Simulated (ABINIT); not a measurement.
# Quasiparticle gap of AgBr (Bromargyrite) in ABINIT, part 2 of 3

Aim: the G0W0 gap of AgBr (Bromargyrite) on PBE, step by step.

ABINIT 10.8.3; PBE and many-body steps on it, plane waves. Known limits of the many-body steps: not at the basis limit; d shell near the gap, gap tends to lie low; no spin-orbit coupling; coarse k mesh.

So far. Step 2 (Ground state): The gap is indirect, with the least direct gap 1.87 eV higher.

**3. Bands along the symmetry lines**

Level of this step: DFT, PBE, plane waves, norm-conserving pseudopotentials (ABINIT).

The cheap functional maps the bands first; the places of the edges decide which points the dearer methods must see.

run.abi reads:

```
acell 3*1.0 Angstrom
rprim 
  0.000000000000 2.887250000000 2.887250000000
  2.887250000000 0.000000000000 2.887250000000
  2.887250000000 2.887250000000 0.000000000000
ntypat 2
znucl 47 35
natom 2
typat 1 2
xred 
  0.000000000000 0.000000000000 0.000000000000
  0.500000000000 0.500000000000 0.500000000000
pp_dirpath "pseudos"
pseudos "Ag.upf, Br.upf"
ecut 37
iscf -2
irdden 1
kptopt 0
nkpt 50
kpt 
  0.00000000 0.00000000 0.00000000
  0.06250000 0.00000000 0.06250000
  0.12500000 0.00000000 0.12500000
  0.18750000 0.00000000 0.18750000
  0.25000000 0.00000000 0.25000000
  0.31250000 0.00000000 0.31250000
  0.37500000 0.00000000 0.37500000
  0.43750000 0.00000000 0.43750000
  0.50000000 0.00000000 0.50000000
  0.51562500 0.03125000 0.51562500
  0.53125000 0.06250000 0.53125000
  0.54687500 0.09375000 0.54687500
  0.56250000 0.12500000 0.56250000
  0.57812500 0.15625000 0.57812500
  0.59375000 0.18750000 0.59375000
  0.60937500 0.21875000 0.60937500
  0.62500000 0.25000000 0.62500000
  0.37500000 0.37500000 0.75000000
  0.32812500 0.32812500 0.65625000
  0.28125000 0.28125000 0.56250000
  0.23437500 0.23437500 0.46875000
  0.18750000 0.18750000 0.37500000
  0.14062500 0.14062500 0.28125000
  0.09375000 0.09375000 0.18750000
  0.04687500 0.04687500 0.09375000
  0.00000000 0.00000000 0.00000000
  0.06250000 0.06250000 0.06250000
  0.12500000 0.12500000 0.12500000
  0.18750000 0.18750000 0.18750000
  0.25000000 0.25000000 0.25000000
  0.31250000 0.31250000 0.31250000
  0.37500000 0.37500000 0.37500000
  0.43750000 0.43750000 0.43750000
  0.50000000 0.50000000 0.50000000
  0.50000000 0.46875000 0.53125000
  0.50000000 0.43750000 0.56250000
  0.50000000 0.40625000 0.59375000
  0.50000000 0.37500000 0.62500000
  0.50000000 0.34375000 0.65625000
  0.50000000 0.31250000 0.68750000
  0.50000000 0.28125000 0.71875000
  0.50000000 0.25000000 0.75000000
  0.50000000 0.21875000 0.71875000
  0.50000000 0.18750000 0.68750000
  0.50000000 0.15625000 0.65625000
  0.50000000 0.12500000 0.62500000
  0.50000000 0.09375000 0.59375000
  0.50000000 0.06250000 0.56250000
  0.50000000 0.03125000 0.53125000
  0.50000000 0.00000000 0.50000000
istwfk *1
nband 20
nbdbuf 2
tolwfr 1e-08
nstep 40
prtwf 0
prtvol 0
indata_prefix "in"
outdata_prefix "out"
tmpdata_prefix "tmp"
```

Run with:

```sh
$ OMP_NUM_THREADS=1 mpirun -n 8 abinit run.abi > log
```

Numbers of over 12 decimals in the logs are rounded to 6 here.

Output:

```text
.Version 10.8.3 of ABINIT. v10.8.2 released Aug 2026.

 Symmetries : space group Fm -3 m (#225); Bravais cF (face-center cubic)
[... echo of the input left out ...]
== DATASET  1 ==================================================================
-   mpi_nproc: 8, omp_nthreads: 1 (-1 if OMP is not activated)

--- !DatasetInfo
iteration_state: {dtset: 1, }
dimensions: {natom: 2, nkpt: 50, mband: 20, nsppol: 1, nspinor: 1, nspden: 1, mpw: 3523, }
cutoff_energies: {ecut:  37.0, pawecutdg:  -1.0, }
electrons: {nelect:   2.60000000E+01, charge:   0.00000000E+00, occopt:   1.00000000E+00, tsmear:   1.00000000E-02, }

 Real(R)+Recip(G) space primitive vectors, cartesian coordinates (Bohr,Bohr^-1):
 R(1)=  0.0000000  5.4561118  5.4561118  G(1)= -0.0916404  0.0916404  0.0916404
 R(2)=  5.4561118  0.0000000  5.4561118  G(2)=  0.0916404 -0.0916404  0.0916404
 R(3)=  5.4561118  5.4561118  0.0000000  G(3)=  0.0916404  0.0916404 -0.0916404
 Unit cell volume ucvol=  3.2484768E+02 bohr^3
 Angles (23,13,12)=  6.00000000E+01  6.00000000E+01  6.00000000E+01 degrees

 getcut: wavevector=  0.0000  0.0000  0.0000  ngfft=  45  45  45
         ecut(hartree)=     37.000   => boxcut(ratio)=   2.08252

--- Pseudopotential description ------------------------------------------------
- Ag Generated using ONCVPSP code by D. R. Hamann
- 47.00000  19.00000  171031                  znucl, zion, pspdat
12 -101130 2 -1 1538                          pspcod,pspxc,lmax,lloc,mmax
     nproj     2     2     2
  pspatm : epsatm=   27.55768671
         --- l  ekb(1:nproj) -->
             0    9.557566   -0.414742
             1    3.443234   -0.133519
             2   -1.597169   -0.391124
 pspatm: atomic psp has been read  and splines computed

- Br Generated using ONCVPSP code by D. R. Hamann
- 35.00000   7.00000  171031                  znucl, zion, pspdat
12 -101130 2 -1 1098                          pspcod,pspxc,lmax,lloc,mmax
     nproj     2     2     2
  pspatm : epsatm=   11.64859065
         --- l  ekb(1:nproj) -->
[...]
pspatm: atomic psp has been read  and splines computed

--------------------------------------------------------------------------------

================================================================================
 prteigrs : about to open file out_EIG
 Non-SCF case, kpt    1 (  0.00000  0.00000  0.00000), residuals and eigenvalues=
  2.55E-09  1.16E-09  1.69E-09  6.89E-09  1.71E-09  2.91E-09  9.78E-09  9.93E-09
  5.41E-09  7.74E-09  4.62E-09  8.12E-09  6.66E-09  7.12E-10  4.94E-09  7.58E-09
  2.75E-09  7.04E-09  8.50E-09  2.22E-09
 -3.1393E+00 -1.7987E+00 -1.7987E+00 -1.7987E+00 -3.7877E-01  7.1318E-02
  7.1318E-02  7.1318E-02  7.1331E-02  7.1331E-02  1.0269E-01  1.0269E-01
  1.0269E-01  1.9618E-01  5.3632E-01  5.3632E-01  5.3632E-01  5.8355E-01
  6.0253E-01  6.0253E-01
 Non-SCF case, kpt    2 (  0.06250  0.00000  0.06250), residuals and eigenvalues=
[...]
6.0453E-01  6.1555E-01
 Non-SCF case, kpt    3 (  0.12500  0.00000  0.12500), residuals and eigenvalues=
[...]
7.86E-09  6.35E-09  4.00E-06  4.30E-05
[...]
6.4412E-01  6.4481E-01
[...]
Non-SCF case, kpt   49 (  0.50000  0.03125  0.53125), residuals and eigenvalues=
[...]
7.1649E-01  7.2088E-01
 Non-SCF case, kpt   50 (  0.50000  0.00000  0.50000), residuals and eigenvalues=
[...]
6.1753E-02  7.0441E-02  7.0441E-02  7.6982E-02  8.5740E-02  8.5740E-02
  8.9025E-02  2.3161E-01  4.3198E-01  5.0194E-01  5.7441E-01  5.7441E-01
  7.1947E-01  7.1977E-01

--- !ResultsGS
iteration_state: {dtset: 1, }
comment   : Summary of ground state results
lattice_vectors:
- [  0.0000000,   5.4561118,   5.4561118, ]
- [  5.4561118,   0.0000000,   5.4561118, ]
- [  5.4561118,   5.4561118,   0.0000000, ]
lattice_lengths: [   7.71611,    7.71611,    7.71611, ]
lattice_angles: [ 60.000,  60.000,  60.000, ] # degrees, (23, 13, 12)
lattice_volume:   3.2484768E+02
convergence: {deltae:  0.000E+00, res2:  0.000E+00, residm:  9.983E-09, diffor:  0.000E+00, }
etotal    :  -1.70774754E+02
entropy   :   0.00000000E+00
fermie    :   1.71325998E-01
cartesian_stress_tensor: null
pressure_GPa: null
xred      :
- [  0.0000E+00,   0.0000E+00,   0.0000E+00, Ag]
- [  5.0000E-01,   5.0000E-01,   5.0000E-01, Br]
cartesian_forces: null
force_length_stats: {min: null, max: null, mean: null, }

 Integrated electronic density in atomic spheres:
 ------------------------------------------------
 Atom  Sphere_radius  Integrated_density
[...]
================================================================================

 ----iterations are completed or convergence reached----

 Mean square residual over all n,k,spin=   45.901E-10; max=  99.828E-10
 reduced coordinates (array xred) for    2 atoms
       0.000000000000      0.000000000000      0.000000000000
       0.500000000000      0.500000000000      0.500000000000

 cartesian coordinates (angstrom) at end:
[...]
length scales=  1.889726125908  1.889726125908  1.889726125908 bohr
              =  1.000000000000  1.000000000000  1.000000000000 angstroms
 prteigrs : about to open file out_EIG
 Eigenvalues (hartree) for nkpt=  50  k points:
 kpt#   1, nband= 20, wtk=  1.00000, kpt=  0.0000  0.0000  0.0000 (reduced coord)
[...]
kpt#   2, nband= 20, wtk=  1.00000, kpt=  0.0625  0.0000  0.0625 (reduced coord)
[...]
kpt#   3, nband= 20, wtk=  1.00000, kpt=  0.1250  0.0000  0.1250 (reduced coord)
[...]
kpt#  49, nband= 20, wtk=  1.00000, kpt=  0.5000  0.0313  0.5313 (reduced coord)
[...]
0.56817    0.57582    0.71649    0.72088
 kpt#  50, nband= 20, wtk=  1.00000, kpt=  0.5000  0.0000  0.5000 (reduced coord)
  -3.13926   -1.79875   -1.79872   -1.79872   -0.36207    0.01888    0.06175    0.07044
   0.07044    0.07698    0.08574    0.08574    0.08902    0.23161    0.43198    0.50194
   0.57441    0.57441    0.71947    0.71977

== END DATASET(S) ==============================================================
================================================================================

 -outvars: echo values of variables after computation  --------
            nband          20
             nkpt          50
          spgroup         225
 [... the other variables as echoed above ...]

 Calculation completed.
```

It took 9.1 s on 8 MPI ranks of Arm Neoverse V2, shared host; peak memory 0.59 GiB; 72 s of CPU time.

This step gave:

```yaml
gap: 0.6762 eV
k_of_the_valence_top: 0.5, 0.5, 0.5
k_of_the_conduction_bottom: 0, 0, 0
least_direct_gap: 2.544 eV
```

The gap is 0.676 eV, as in the run before at this level.

The electronic bands at the labelled points (eV, zero at the top of the highest filled band):

| point | band 10 | band 11 | band 12 | band 13 | band 14 | band 15 | band 16 | band 17 |
| --- | --- | --- | --- | --- | --- | --- | --- | --- |
| Γ | -2.72 | -1.87 | -1.87 | -1.87 | 0.68 | 9.93 | 9.93 | 9.93 |
| halfway | -2.64 | -1.81 | -1.81 | -1.60 | 3.25 | 6.69 | 7.86 | 9.48 |
| X | -2.57 | -2.33 | -2.33 | -2.24 | 1.64 | 7.09 | 9.00 | 10.97 |
| halfway | -2.34 | -2.28 | -2.08 | -1.93 | 2.05 | 7.09 | 8.75 | 10.34 |
| U | -2.38 | -2.16 | -1.97 | -1.17 | 2.98 | 6.84 | 8.21 | 9.15 |
| jump to K | -2.38 | -2.16 | -1.97 | -1.17 | 2.98 | 6.84 | 8.21 | 9.15 |
| halfway | -2.49 | -2.00 | -1.74 | -0.20 | 3.75 | 6.49 | 7.50 | 7.83 |
| Γ | -2.72 | -1.87 | -1.87 | -1.87 | 0.68 | 9.93 | 9.93 | 9.93 |
| halfway | -2.58 | -2.25 | -0.74 | -0.74 | 2.86 | 7.17 | 8.25 | 8.25 |
| L | -2.43 | -2.10 | 0.00 | 0.00 | 3.79 | 6.49 | 6.81 | 6.81 |
| halfway | -2.42 | -2.14 | -1.17 | -0.59 | 4.48 | 5.27 | 7.84 | 7.90 |
| W | -2.32 | -2.23 | -2.23 | -1.48 | 3.76 | 7.15 | 7.68 | 7.68 |
| halfway | -2.33 | -2.33 | -2.27 | -1.72 | 2.47 | 7.18 | 8.53 | 9.07 |
| X | -2.57 | -2.33 | -2.33 | -2.24 | 1.64 | 7.09 | 9.00 | 10.97 |

**4. Empty states on the mesh, 4×4×4 mesh, 130 bands**

The sums over transitions need many empty states on a uniform mesh; this step solves for them.

run.abi reads:

```
acell 3*1.0 Angstrom
rprim 
  0.000000000000 2.887250000000 2.887250000000
  2.887250000000 0.000000000000 2.887250000000
  2.887250000000 2.887250000000 0.000000000000
ntypat 2
znucl 47 35
natom 2
typat 1 2
xred 
  0.000000000000 0.000000000000 0.000000000000
  0.500000000000 0.500000000000 0.500000000000
pp_dirpath "pseudos"
pseudos "Ag.upf, Br.upf"
ecut 37
ngkpt 4 4 4
nshiftk 1
shiftk 0 0 0
kptopt 1
chksymbreak 0
irdden 1
istwfk *1
nband 130
prtvol 0
optdriver 6
gwr_task "HDIAGO"
paral_kgb 0
occopt 1
indata_prefix "in"
outdata_prefix "out"
tmpdata_prefix "tmp"
```

Output:

```text
[banner, memory and clock lines left out]
.Version 10.8.3 of ABINIT. v10.8.2 released Aug 2026.

 Symmetries : space group Fm -3 m (#225); Bravais cF (face-center cubic)
[... echo of the input left out ...]
== DATASET  1 ==================================================================
-   mpi_nproc: 8, omp_nthreads: 1 (-1 if OMP is not activated)

--- !DatasetInfo
iteration_state: {dtset: 1, }
dimensions: {natom: 2, nkpt: 8, mband: 130, nsppol: 1, nspinor: 1, nspden: 1, mpw: 3512, }
cutoff_energies: {ecut:  37.0, pawecutdg:  -1.0, }
electrons: {nelect:   2.60000000E+01, charge:   0.00000000E+00, occopt:   1.00000000E+00, tsmear:   1.00000000E-02, }

.Using double precision arithmetic; gwpc =  8

- Reading GS density from: in_DEN

--- Pseudopotential description ------------------------------------------------
- Ag Generated using ONCVPSP code by D. R. Hamann
- 47.00000  19.00000  171031                  znucl, zion, pspdat
12 -101130 2 -1 1538                          pspcod,pspxc,lmax,lloc,mmax
     nproj     2     2     2
  pspatm : epsatm=   27.55768671
         --- l  ekb(1:nproj) -->
             0    9.557566   -0.414742
             1    3.443234   -0.133519
             2   -1.597169   -0.391124
 pspatm: atomic psp has been read  and splines computed

- Br Generated using ONCVPSP code by D. R. Hamann
- 35.00000   7.00000  171031                  znucl, zion, pspdat
12 -101130 2 -1 1098                          pspcod,pspxc,lmax,lloc,mmax
     nproj     2     2     2
  pspatm : epsatm=   11.64859065
         --- l  ekb(1:nproj) -->
             0    8.455549    0.878460
             1    5.292495    0.880691
             2    2.589748    0.385882
 pspatm: atomic psp has been read  and splines computed

   1.01936321E+03                                ecore*ucvol(ha*bohr**3)

 Total charge density [el/Bohr^3]
)     Maximum=    2.1427E+00  at reduced coord.    0.0667    0.9111    0.9778
)     Minimum=    2.0579E-03  at reduced coord.    0.5111    0.4889    0.4889
   Integrated=    2.6000E+01

 === KS gaps after direct diagonalization ===
 Indirect band gap semiconductor
 Fundamental gap:     0.676 (eV)
   VBM:     4.662 (eV) at k: [ 5.0000E-01,  0.0000E+00,  0.0000E+00]
   CBM:     5.338 (eV) at k: [ 0.0000E+00,  0.0000E+00,  0.0000E+00]
 Direct gap:         2.544 (eV) at k: [ 0.0000E+00,  0.0000E+00,  0.0000E+00]

== END DATASET(S) ==============================================================

 -outvars: echo values of variables after computation  --------
           etotal      0.0000000000E+00
            nband         130
             nkpt           8
          spgroup         225
 [... the other variables as echoed above ...]

 Calculation completed.
```

Wall time 29 s (8 MPI ranks); peak memory 5.7 GiB; 3.8 min of CPU time.

Numbers from this step:

| Property | Result |
| --- | --- |
| gap | 0.6764 eV |
| k of the valence top | 0.5, 0, 0 |
| k of the conduction bottom | 0, 0, 0 |
| least direct gap | 2.544 eV |
| k points computed | 8 |
| lowest point of the top converged band, above the valence top | 89.1778 eV |

On this mesh the gap is 0.676 eV.

**5. Screening, 4×4×4 mesh, 122 bands, screening to 163.3 eV**

The RPA dielectric matrix is built and inverted for each q.

This step: RPA screening on PBE, plane waves, norm-conserving pseudopotentials.

Edit run.abi of step 4 so:

```diff
@@ -20,10 +20,11 @@
 chksymbreak 0
-irdden 1
 istwfk *1
-nband 130
-prtvol 0
-optdriver 6
-gwr_task "HDIAGO"
-paral_kgb 0
 occopt 1
+irdwfk 1
+optdriver 3
+nband 122
+ecuteps 6
+inclvkb 2
+awtr 1
+symchi 1
 indata_prefix "in"
```

Output:

```text
.Version 10.8.3 of ABINIT. v10.8.2 released Aug 2026.

 Symmetries : space group Fm -3 m (#225); Bravais cF (face-center cubic)
[... echo of the input left out ...]
== DATASET  1 ==================================================================
-   mpi_nproc: 8, omp_nthreads: 1 (-1 if OMP is not activated)

--- !DatasetInfo
iteration_state: {dtset: 1, }
dimensions: {natom: 2, nkpt: 8, mband: 122, nsppol: 1, nspinor: 1, nspden: 1, mpw: 3512, }
cutoff_energies: {ecut:  37.0, pawecutdg:  -1.0, }
electrons: {nelect:   2.60000000E+01, charge:   0.00000000E+00, occopt:   1.00000000E+00, tsmear:   1.00000000E-02, }

 SCREENING: Calculation of the susceptibility and dielectric matrices

 Based on a program developped by R.W. Godby, V. Olevano, G. Onida, and L. Reining.
 Incorporated in ABINIT by V. Olevano, G.-M. Rignanese, and M. Torrent.
.Using double precision arithmetic ; gwpc =  8

[... cell and pseudopotentials left out ...]
--------------------------------------------------------------------------------

 ==== K-mesh for the wavefunctions ====
 Number of points in the irreducible wedge :     8
[... list of points left out ...]
 Together with 48 symmetry operations and time-reversal symmetry
 yields    64 points in the full Brillouin Zone.

 ==== Q-mesh for the screening function ====
 Number of points in the irreducible wedge :     8
[... list of points left out ...]
 Together with 48 symmetry operations and time-reversal symmetry
 yields    64 points in the full Brillouin Zone.

 setmesh: FFT mesh size selected  =    30x   30x   30
          total number of points  =        27000

 vcoul_init : cutoff-mode = AUXILIARY_FUNCTION
 q-points for optical limit:   1
     1)      0.000010    0.000020    0.000030

- screening: taking advantage of time-reversal symmetry
- Maximum band index for partially occupied states nbvw = 13
- Remaining bands to be divided among processors   nbcw = 109
- Number of bands treated by each node ~13

 Number of electrons calculated from density =   26.0000; Expected =   26.0000
 average of density, n =  0.080038
 r_s =    1.4395
 omega_plasma =   27.2899 [eV]

 calculating chi0 at frequencies [eV] :
  1    0.000000E+00    0.000000E+00
  2    0.000000E+00    2.728993E+01

--------------------------------------------------------------------------------
  q-point number  1        q = ( 0.000000, 0.000000, 0.000000) [r.l.u.]
--------------------------------------------------------------------------------
[... chi0 elements left out ...]
 For q-point:  0.000010 0.000020 0.000030
  dielectric constant =   6.7215
  dielectric constant without local fields =   7.2717

  Average fulfillment of the sum rule on Im[epsilon] for q-point    1 :     71.61  [%]
[... wings left out ...]
  q-point number  2        q = ( 0.250000, 0.000000, 0.000000) [r.l.u.]
--------------------------------------------------------------------------------
[... chi0 elements left out ...]
  Average fulfillment of the sum rule on Im[epsilon] for q-point    2 :     83.61  [%]

 [... 6 further q-points ...]
```

The job ended after 18 s (8 MPI ranks; peak memory 1.6 GiB).

This step gave:

- ε∞ with local fields, on this mesh, along the program's q direction: 6.721
- the same without local fields: 7.272
- plasma frequency: 27.29 eV
- plane waves in the screening matrix: 259

Local fields lower ε∞ by 8 %. On a Γ-centred mesh this coarse the value itself is usually too large, while a short band sum pulls it down.

(Continued in part 3 of 3.)

[Paths, hosts, dates, memory and timing lines, banners, echoed tables and standing remarks are left out of the program output.]

[Logs are printed without paths, hosts, clocks, repeated set-up lines and the standing remarks that a program may print on its own settings, such as how far it seeks lower states.]

[Runs of the session that timed out or met a known fault of the program may be left out.]

[Hosts, paths, dates, database ids (printed as entryN), source tags and the programs' standing remarks are cut or masked in the printed files.]

[G0W0 gaps are taken among the corrected bands and points alone; a level outside them can change the order at an edge.]

[Where the unnamed code stands beside ABINIT at settings called matched, ABINIT's density can come from a denser mesh and the files from another edition; pairs whose starting gaps differed by over 0.03 eV were left out, so agreement reads better than it is.]
